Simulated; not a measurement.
# The (211) face of bcc Ta (12-atom slab): surface electronic structure, part 2 of 2

Wanted: the bands by layer, the work function or ionisation potential, and valence spectra of the (211) face of bcc Ta (12-atom slab).

DFT, PBEsol, plane-wave PAW, default files, scalar-relativistic (the session's first sound run).

So far: The structure; Bands by layer.

**2. Bands by layer (continued)**

Maxima picked by a test of local sharpness, so broad peaks and shoulders can be missing; peaks within 0.45 eV of a curve's cut are left out. Valence peaks, by row:

| photon energy (eV) | binding energy (eV) | height (% of the maximum within 13 eV) | main shell | its share (%) |
| --- | --- | --- | --- | --- |
| 21.2 | 2.95 | 47.87 | Ta 5d | 99.8 |
| 21.2 | 1.45 | 100 | Ta 5d | 99.87 |
| 21.2 | 0.75 | 79 | Ta 5d | 99.77 |
| 21.2 | 0.3 | 82.69 | Ta 5d | 99.7 |
| 60 | 2.95 | 46.35 | Ta 5d | 99.34 |
| 60 | 1.45 | 100 | Ta 5d | 99.83 |
| 60 | 0.75 | 80.79 | Ta 5d | 99.66 |
| 60 | 0.3 | 85.12 | Ta 5d | 99.55 |
| 400 | 2.95 | 49.82 | Ta 5d | 95.22 |
| 400 | 1.45 | 100 | Ta 5d | 99.08 |
| 400 | 0.75 | 79.8 | Ta 5d | 97.92 |
| 400 | 0.3 | 84.23 | Ta 5d | 97.02 |
| 1487 | 2.95 | 49.53 | Ta 5d | 96.75 |
| 1487 | 1.45 | 100 | Ta 5d | 99.36 |
| 1487 | 0.75 | 79.19 | Ta 5d | 98.55 |
| 1487 | 0.3 | 83.28 | Ta 5d | 97.88 |
| 5415 | 2.95 | 51.54 | Ta 5d | 92.35 |
| 5415 | 1.45 | 100 | Ta 5d | 98.5 |
| 5415 | 0.3 | 84.94 | Ta 5d | 95 |

The planar mean, electrostatic potential oscillates, so the rows of the table below give means over windows of 1.3 Å about each position, cut where the curve ends. Its maxima inside the range that stand out by 2 % of the span (Å: eV): 9.1: -8.79, 10.4: -9.16, 11.7: -9.47, 13.1: -8.87, 14.4: -8.85, 15.7: -8.87, 17.2: -9.47, 18.5: -9.16, 19.7: -8.79. Its minima: 7.5: -12.4, 9.8: -11.1, 11.1: -11.3, 12.4: -11.2, 13.7: -11.0, 15.1: -11.0, 16.4: -11.2, 17.7: -11.3, 19.0: -11.1, 21.3: -12.4.

From the Fermi level. The planar mean, electrostatic potential by z; means over each step:

z (Å), planar mean, electrostatic potential (eV) and a bar from the least value:
```
     0.65        4.0 ##############################
     1.95        4.0 ##############################
     3.25        4.0 ##############################
     4.55        3.9 ##############################
     5.85        2.1 ##########################
     7.15       -9.3 ####
     8.45      -11.1 
     9.75      -10.1 ##
    11.05      -10.3 ##
    12.35      -10.2 ##
    13.65      -10.0 ##
    14.95      -10.0 ##
    16.25      -10.1 ##
    17.55      -10.3 ##
    18.85      -10.1 ##
    20.15      -10.5 #
    21.45      -10.8 #
    22.75        0.8 ########################
    24.05        3.9 ##############################
    25.35        4.0 ##############################
    26.65        4.0 ##############################
    27.95        4.0 ##############################
```

Shapes are the site's partial DOS without matrix elements, which overweights lines from ligand s bands. Intensity, Ta L-beta5 against emission energy less the core level's binding energy, zero at the Fermi level; read off at these points:

| emission energy less the core level's binding energy (eV) | intensity, Ta L-beta5 (% of the unpolarised maximum) |
| --- | --- |
| -9.50 | 12.0 |
| -9.25 | 12.7 |
| -9.00 | 13.6 |
| -8.75 | 14.6 |
| -8.50 | 15.6 |
| -8.25 | 16.8 |
| -8.00 | 18.0 |
| -7.75 | 19.5 |
| -7.50 | 21.0 |
| -7.25 | 22.8 |
| -7.00 | 24.7 |
| -6.75 | 26.9 |
| -6.50 | 29.3 |
| -6.25 | 32.0 |
| -6.00 | 34.9 |
| -5.75 | 38.1 |
| -5.50 | 41.7 |
| -5.25 | 45.5 |
| -5.00 | 49.6 |
| -4.75 | 54.0 |
| -4.50 | 58.5 |
| -4.25 | 63.2 |
| -4.00 | 68.0 |
| -3.75 | 72.7 |
| -3.50 | 77.3 |
| -3.25 | 81.7 |
| -3.00 | 85.9 |
| -2.75 | 89.7 |
| -2.50 | 93.1 |
| -2.25 | 95.9 |
| -2.00 | 98.1 |
| -1.75 | 99.5 |
| -1.50 | 100.0 |
| -1.25 | 99.5 |
| -1.00 | 97.9 |
| -0.75 | 95.3 |
| -0.50 | 91.7 |
| -0.25 | 87.2 |
| 0.00 | 82.1 |
| 0.25 | 76.5 |
| 0.50 | 70.8 |
| 0.75 | 65.0 |
| 1.00 | 59.4 |
| 1.25 | 54.1 |

Sums over each group's atoms; left-over states aren't shared out by site. Site centres, by row:

| group | element | shell | occupied states | centre of occupied part (eV) | centre up to the window's top (eV) |
| --- | --- | --- | --- | --- | --- |
| layer 1 | Ta | 6s | 0.9752 | -3.219 | -2.471 |
| layer 1 | Ta | 5d | 3.964 | -1.519 | -0.8212 |
| layer 2 | Ta | 6s | 0.8451 | -3.946 | -3.263 |
| layer 2 | Ta | 5d | 3.985 | -1.793 | -1.211 |
| layer 3 | Ta | 6s | 0.7796 | -4.232 | -3.648 |
| layer 3 | Ta | 5d | 4.02 | -1.957 | -1.515 |
| middle | Ta | 6s | 1.621 | -4.011 | -3.675 |
| middle | Ta | 5d | 8.072 | -1.742 | -1.32 |
| other layers | Ta | 6s | 5.816 | -3.936 | -3.416 |
| other layers | Ta | 5d | 28 | -1.786 | -1.258 |

The spectra weight each projected shell by its atomic cross section (Dirac–Hartree–Slater) and angular factor, for linear light with the analyser at 54.7° from the polarisation. Broadening, on top of any smearing of the DOS itself: a Gaussian of 0.15 eV and a Lorentzian of 0.05 eV plus 0.03 times the binding energy (full widths), Fermi edge at 300 K. Each atom is damped by exp[−depth/(λ cos θ)], θ = 30° from the normal, λ from the universal curve. The files freeze Ta 4f, so the spectra stop above those lines. Curves are cut 10 eV under the photon energy, above any shell that the free atom's threshold puts out of reach, or at the lower edge of the window: 9.7 eV at 21.2 eV, 9.7 eV at 60 eV, 9.7 eV at 400 eV, 9.7 eV at 1486.7 eV and 9.7 eV at 5414.7 eV. A star in tables and legends marks shells that hold the states left over by the projection (1.6 % of the filled ones), a stand-in for orbitals that the files don't project on. Dipole terms alone, which is rough above 3 keV; no background, satellites or final-state effects.

Share of each shell in the spectrum's area (%), by photon energy:

| shell | 21.2 eV | 60 eV | 400 eV | 1486.7 eV | 5414.7 eV |
| --- | --- | --- | --- | --- | --- |
| Ta 6s | 0.1 | 0.6 | 5.4 | 3.7 | 8.7 |
| Ta 5d | 99.7 | 99.2 | 94.3 | 96.0 | 90.8 |

Cross sections used, in Mb an electron:

| shell | 21.2 eV | 60 eV | 400 eV | 1486.7 eV | 5414.7 eV |
| --- | --- | --- | --- | --- | --- |
| Ta 6s | 0.025 | 0.013 | 0.0016 | 2.3e-4 | 2.4e-5 |
| Ta 5d | 5.2 | 0.43 | 0.0060 | 0.0012 | 5.2e-5 |

Regions along c: top from 19.8 to 25.6 Å, middle from 12.6 to 16.2 Å.

States with weight above 0.08 nearest the zero at (0,½) of the zone, within the window kept, -7.8 to 2.1 eV (levels that the program groups as degenerate share a row):

| E (eV) | weight, total | weight, top | weight, middle |
| --- | --- | --- | --- |
| -1.68 | 2.00 | 0.36 | 0.57 |
| -1.52 | 2.00 | 0.17 | 0.61 |
| -1.14 | 2.00 | 0.28 | 0.29 |
| -0.86 | 2.00 | 0.41 | 0.45 |
| -0.34 | 2.00 | 0.25 | 0.66 |
| -0.05 | 2.00 | 0.24 | 0.45 |
| 0.15 | 2.00 | 0.62 | 0.27 |
| 0.60 | 2.00 | 0.31 | 0.47 |
| 0.74 | 2.00 | 0.40 | 0.52 |
| 1.39 | 2.00 | 0.71 | 0.16 |

States with weight above 0.08 nearest the zero at (½,½) of the zone, within the window kept, -7.8 to 2.1 eV (levels that the program groups as degenerate share a row):

| E (eV) | weight, total | weight, top | weight, middle |
| --- | --- | --- | --- |
| -1.31 | 2.00 | 0.30 | 0.33 |
| -1.01 | 2.00 | 0.35 | 0.52 |
| -0.71 | 2.00 | 0.46 | 0.21 |
| -0.66 | 2.00 | 0.40 | 0.32 |
| -0.55 | 2.00 | 0.12 | 1.05 |
| -0.40 | 2.00 | 0.24 | 0.58 |
| -0.35 | 2.00 | 0.46 | 0.31 |
| -0.11 | 2.00 | 0.48 | 0.29 |
| 0.29 | 2.00 | 0.44 | 0.31 |
| 1.08 | 2.00 | 0.32 | 0.50 |

The largest force component on a free atom is 0.012 eV/Å, so the atoms are at rest for these settings too. At the Fermi level the DOS is 16.84 states/eV a cell, and on the broadened curves Ta 5d holds 86 % of the total there.

**3. With spin–orbit coupling**

This step: DFT, PBEsol, plane-wave PAW, default files, with spin-orbit coupling.

Spin–orbit coupling splits and shifts levels of heavy atoms, so the bands are solved again with spinors.

input.yaml

```yaml
crystal:
  lattice:
    - [5.4766761838, 0.0, 0.0]
    - [-6.970315143, 2.4391022067, 0.0]
    - [0.0, 0.0, 28.8309092157]
  atoms:
    - { symbol: Ta, position: [0.1349789805, 0.1349789805, 0.7477548002] }
    - { symbol: Ta, position: [0.7325138196, 0.2325138196, 0.7086679493] }
    - { symbol: Ta, position: [0.4224802959, 0.4224802959, 0.661579944] }
    - { symbol: Ta, position: [0.0852048958, 0.5852048958, 0.6154520827] }
    - { symbol: Ta, position: [0.75, 0.75, 0.570146824] }
    - { symbol: Ta, position: [0.416666667, 0.916666667, 0.523382275] }
    - { symbol: Ta, position: [0.083333333, 0.083333333, 0.476617725] }
    - { symbol: Ta, position: [0.75, 0.25, 0.429853176] }
    - { symbol: Ta, position: [0.4147951042, 0.4147951042, 0.3845479173] }
    - { symbol: Ta, position: [0.0775197041, 0.5775197041, 0.338420056] }
    - { symbol: Ta, position: [0.7674861804, 0.7674861804, 0.2913320507] }
    - { symbol: Ta, position: [0.3650210195, 0.8650210195, 0.2522451998] }
kpoints:
  mp_grid: { grid: [20, 20, 1] }
  band_path:
    path:
      - [[0.5, 0.0, 0.0], [0.0, 0.0, 0.0], [0.0, 0.5, 0.0]]
      - [[0.5, 0.5, 0.0], [0.0, 0.0, 0.0], [0.5, -0.5, 0.0]]
    npoints: 15
scf:
  occupations: { method: fermi_dirac, width: 0.05 }
  n_extra_bands: 26
hamiltonian:
  xc: pbesol
  pseudopotentials: { kind: paw_fr }
output:
  forces: true
  write_potential: true
  volumetric_format: []
  fatbands: true
magnetization:
  noncollinear: true
  spin_orbit: true
```

Started as:

```console
dft run input.yaml --threads 8 --pin off --max-ram 20480MiB --backend cpu --events-out ev --progress --plain --runs-dir out
```

Numbers of over 12 decimals in the logs are rounded to 6 here.

Output:

```text
[...]
non-collinear run that drives no moment, with spin-orbit: no starting moment large enough to seed its density (crystal.atoms[].spin), no starting occupations that ask for one, no magnetisation constraint and no magnetic field, so the semilocal B_xc is pinned to zero
Crystal: 12 atoms, lattice volume = 385.128 Å³
Basis set: ecut = 420 eV, 7543 PW (Γ), FFT grids on a1+a2, −2a1−a2, a3, exchange–correlation on 40×64×400 points (8 copies of the dense FFT grid, shifted against one another)
Bands: 182, of which v1, the nominal top of the filled ones, is band 156 counted from 1 (155 counted from 0)
Symmetry: 4 space group operations + 4 with time reversal
[...]
k-points: 121 of 400
Projection manifold: j_resolved (fully-relativistic pseudo-atomic orbitals)
[...]
SCF iter   1: F=—  HF=-117945.763390 eV  |F-HF|=—  |Δ(HF+E_count)|=         —  Δρ=4.63e-2  dr2=1.90e2  dr2_m=0.00e0 (ungated)  ethr=3.10e-3  |M|=0.00e0 ∫|m|=0.00e0 μB  |m|>n=0.0e0 m-floor=0.0e0 τ_xc=0.0e0  β_m=1.00  ⟨swp⟩=8.8  Hψ=61310  notcnv=0  defer=460
[...]
spin=Noncollinear: LDOS preconditioning applied to the charge; magnetization (m_x, m_y, m_z) channels mix plain (no charge-response kernel on spin).
SCF iter   2: F=—  HF=-117944.906939 eV  |F-HF|=—  |Δ(HF+E_count)|=   8.56e-1  Δρ=4.51e-2  dr2=2.28e2  dr2_m=0.00e0 (ungated)  ethr=3.10e-3  |M|=0.00e0 ∫|m|=0.00e0 μB  |m|>n=0.0e0 m-floor=0.0e0 τ_xc=0.0e0  β_m=0.64  ⟨swp⟩=9.5  Hψ=41554  notcnv=0  defer=1504
[...]
SCF iter  11: F=-117938.436626 eV  HF=-117938.436626 eV  |F-HF|=8.73e-11  |Δ(HF+E_count)|=   5.69e-8  Δρ=7.35e-7  dr2=5.49e-9  dr2_m=0.00e0 (ungated)  ethr=6.41e-11  |M|=0.00e0 ∫|m|=0.00e0 μB  |m|>n=0.0e0 m-floor=0.0e0 τ_xc=0.0e0  ⟨swp⟩=28.2  Hψ=104882  notcnv=0
SCF 1 converged in 11 iterations: F = -117938.436626 eV  dr2 = 5.49e-9
[...]
NSCF: frozen V_eff on 62 k-points
[...]
SCF converged after 11 iterations
Magnetization: |M| = 0.0000 μB,  M = (+0.0000, +0.0000, +0.0000) μB
Absolute magnetization: 0.0000 μB (∫|m|)
  site 0: m = (+0.0000, +0.0000, +0.0000) μB, |m| = 0.0000 μB  (R = 1.08 Å)
  site 1: m = (+0.0000, +0.0000, +0.0000) μB, |m| = 0.0000 μB  (R = 1.17 Å)
  site 2: m = (+0.0000, +0.0000, +0.0000) μB, |m| = 0.0000 μB  (R = 1.08 Å)
  site 3: m = (+0.0000, +0.0000, +0.0000) μB, |m| = 0.0000 μB  (R = 1.16 Å)
  site 4: m = (+0.0000, +0.0000, +0.0000) μB, |m| = 0.0000 μB  (R = 1.15 Å)
  site 5: m = (+0.0000, +0.0000, +0.0000) μB, |m| = 0.0000 μB  (R = 1.16 Å)
  site 6: m = (+0.0000, +0.0000, +0.0000) μB, |m| = 0.0000 μB  (R = 1.16 Å)
  site 7: m = (+0.0000, +0.0000, +0.0000) μB, |m| = 0.0000 μB  (R = 1.15 Å)
  site 8: m = (+0.0000, +0.0000, +0.0000) μB, |m| = 0.0000 μB  (R = 1.16 Å)
  site 9: m = (+0.0000, +0.0000, +0.0000) μB, |m| = 0.0000 μB  (R = 1.08 Å)
  site 10: m = (+0.0000, +0.0000, +0.0000) μB, |m| = 0.0000 μB  (R = 1.17 Å)
  site 11: m = (+0.0000, +0.0000, +0.0000) μB, |m| = 0.0000 μB  (R = 1.08 Å)
Free energy (F): -117938.436626 eV
[...]
Internal energy: -117938.294565 eV  (E = F + TS)
E sigma→0 (E₀):  -117938.365595 eV
Entropy (-TS):   -0.142061 eV (-11.838 meV/atom)
Fermi energy:    8.684262 eV
[...]
--- Forces (eV/Å), atoms counted from 1 ---
  atom   1  Ta    -0.00495141     0.00808562     0.00663313
  atom   2  Ta     0.01549447    -0.02530236     0.00399976
  atom   3  Ta    -0.00971938     0.01587169    -0.01844160
  atom   4  Ta    -0.00341567     0.00557777     0.01355391
  atom   5  Ta     0.01398652    -0.02283989    -0.18917563
  atom   6  Ta     0.00952419    -0.01555293     0.01260141
  atom   7  Ta    -0.00952419     0.01555293    -0.01260141
  atom   8  Ta    -0.01398652     0.02283989     0.18917563
  atom   9  Ta     0.00341567    -0.00557777    -0.01355391
  atom  10  Ta     0.00971938    -0.01587169     0.01844160
  atom  11  Ta    -0.01549447     0.02530236    -0.00399976
  atom  12  Ta     0.00495141    -0.00808562    -0.00663313
  max |Σ_I F_I| component: 3.47e-18 eV/Å
--- Band table (eV; the first three rows and the last of 121) ---
  k-point 0: bands = [... 152 lower, 8.6969, 8.6969, 8.8623, 8.8623, 8.9568, 8.9568, 9.0088, 9.0088, ... 22 higher]
  k-point 1: bands = [... 152 lower, 8.6938, 8.6938, 8.8748, 8.8748, 8.9275, 8.9275, 9.0180, 9.0180, ... 22 higher]
  k-point 2: bands = [... 152 lower, 8.7276, 8.7276, 8.7961, 8.7961, 8.8626, 8.8626, 8.9931, 8.9931, ... 22 higher]
  k-point 120: bands = [... 152 lower, 8.3454, 8.3454, 8.3454, 8.3454, 8.5732, 8.5732, 8.5732, 8.5732, ... 22 higher]
```

The job ended after 17 min (8 threads of Arm Neoverse V2, shared host; peak memory 13 GiB).

Numbers from this step:

```yaml
free_energy: -117938.4366 eV
energy_at_zero_smearing: -117938.3656 eV
smearing_term_ts: 0.1421 eV
fermi_energy: 8.684 eV
work_function_upper_face: 4.062 eV
work_function_lower_face: 4.062 eV
```

Electronic bands along the path, in eV, zero at the Fermi level; # counts the bands kept:

| point | #55 | #56 | #57 | #58 | #59 | #60 | #61 | #62 |
| --- | --- | --- | --- | --- | --- | --- | --- | --- |
| (½,0) | -0.57 | -0.57 | -0.20 | -0.20 | -0.18 | -0.18 | 0.53 | 0.53 |
| 0.47 of the way | -0.48 | -0.48 | -0.34 | -0.34 | -0.26 | -0.26 | -0.04 | -0.04 |
| Γ | -0.06 | -0.06 | 0.01 | 0.01 | 0.18 | 0.18 | 0.27 | 0.27 |
| 0.53 of the way | -0.29 | -0.29 | -0.20 | -0.20 | -0.15 | -0.15 | -0.12 | -0.12 |
| (0,½) | -0.05 | -0.05 | 0.15 | 0.15 | 0.15 | 0.15 | 0.57 | 0.57 |
| jump to (½,½) | -0.39 | -0.39 | -0.34 | -0.34 | -0.34 | -0.34 | -0.11 | -0.11 |
| 0.47 of the way | -0.25 | -0.25 | -0.17 | -0.17 | -0.01 | -0.01 | 0.24 | 0.24 |
| Γ | -0.06 | -0.06 | 0.01 | 0.01 | 0.18 | 0.18 | 0.27 | 0.27 |
| 0.47 of the way | 0.04 | 0.04 | 0.07 | 0.07 | 0.16 | 0.16 | 0.22 | 0.22 |
| (½,−½) | -0.39 | -0.39 | -0.34 | -0.34 | -0.34 | -0.34 | -0.11 | -0.11 |

The two runs compared:

| quantity | this run | base run | difference |
| --- | --- | --- | --- |
| work function, upper face (eV) | 4.0623 | 4.0371 | 0.0252 |
| work function, lower face (eV) | 4.0623 | 4.0371 | 0.0252 |

Of the bands kept, 12 cross the Fermi level on this path (spinor bands, one electron each).

**4. What came out**

```json
{
  "work function": "4.04 eV",
  "Ta 5d centre of the filled part above −10 eV, from the plotted curve, middle": "-1.78 eV",
  "Ta 5d centre of the filled part above −10 eV, from the plotted curve, layer 1": "-1.58 eV",
  "Ta 5d centre of the filled part above −10 eV, from the plotted curve, layer 3": "-1.99 eV"
}
```

The Fermi level of the (211) face of bcc Ta (12-atom slab) lies 4.04 eV below the vacuum. Only the strongest levels a point were stored, too few to count surface states. At 21.2 eV the valence spectrum has its highest listed peaks within 9.25 eV at 0.3 eV (Ta 5d), 0.8 eV (Ta 5d), 1.4 eV (Ta 5d) and 3.0 eV (Ta 5d). At 1486.7 eV the valence spectrum has its highest listed peaks within 9.25 eV at 0.3 eV (Ta 5d), 0.8 eV (Ta 5d), 1.4 eV (Ta 5d) and 3.0 eV (Ta 5d). The shell named is the one with most of the intensity, cross sections included, not always the one with most states there. With spin-orbit coupling on, the work function moves from 4.04 to 4.06 eV.

[Logs are printed without paths, hosts, clocks, repeated set-up lines and the standing remarks that a program may print on its own settings, such as how far it seeks lower states.]

[Hosts, paths, dates, database ids (printed as entryN), source tags and the programs' standing remarks are cut or masked in the printed files.]

[Maps of the electrostatic potential energy from the program leave out the sawtooth potential of an applied field or a dipole correction, so their vacuum need not be flat; work functions include it.]
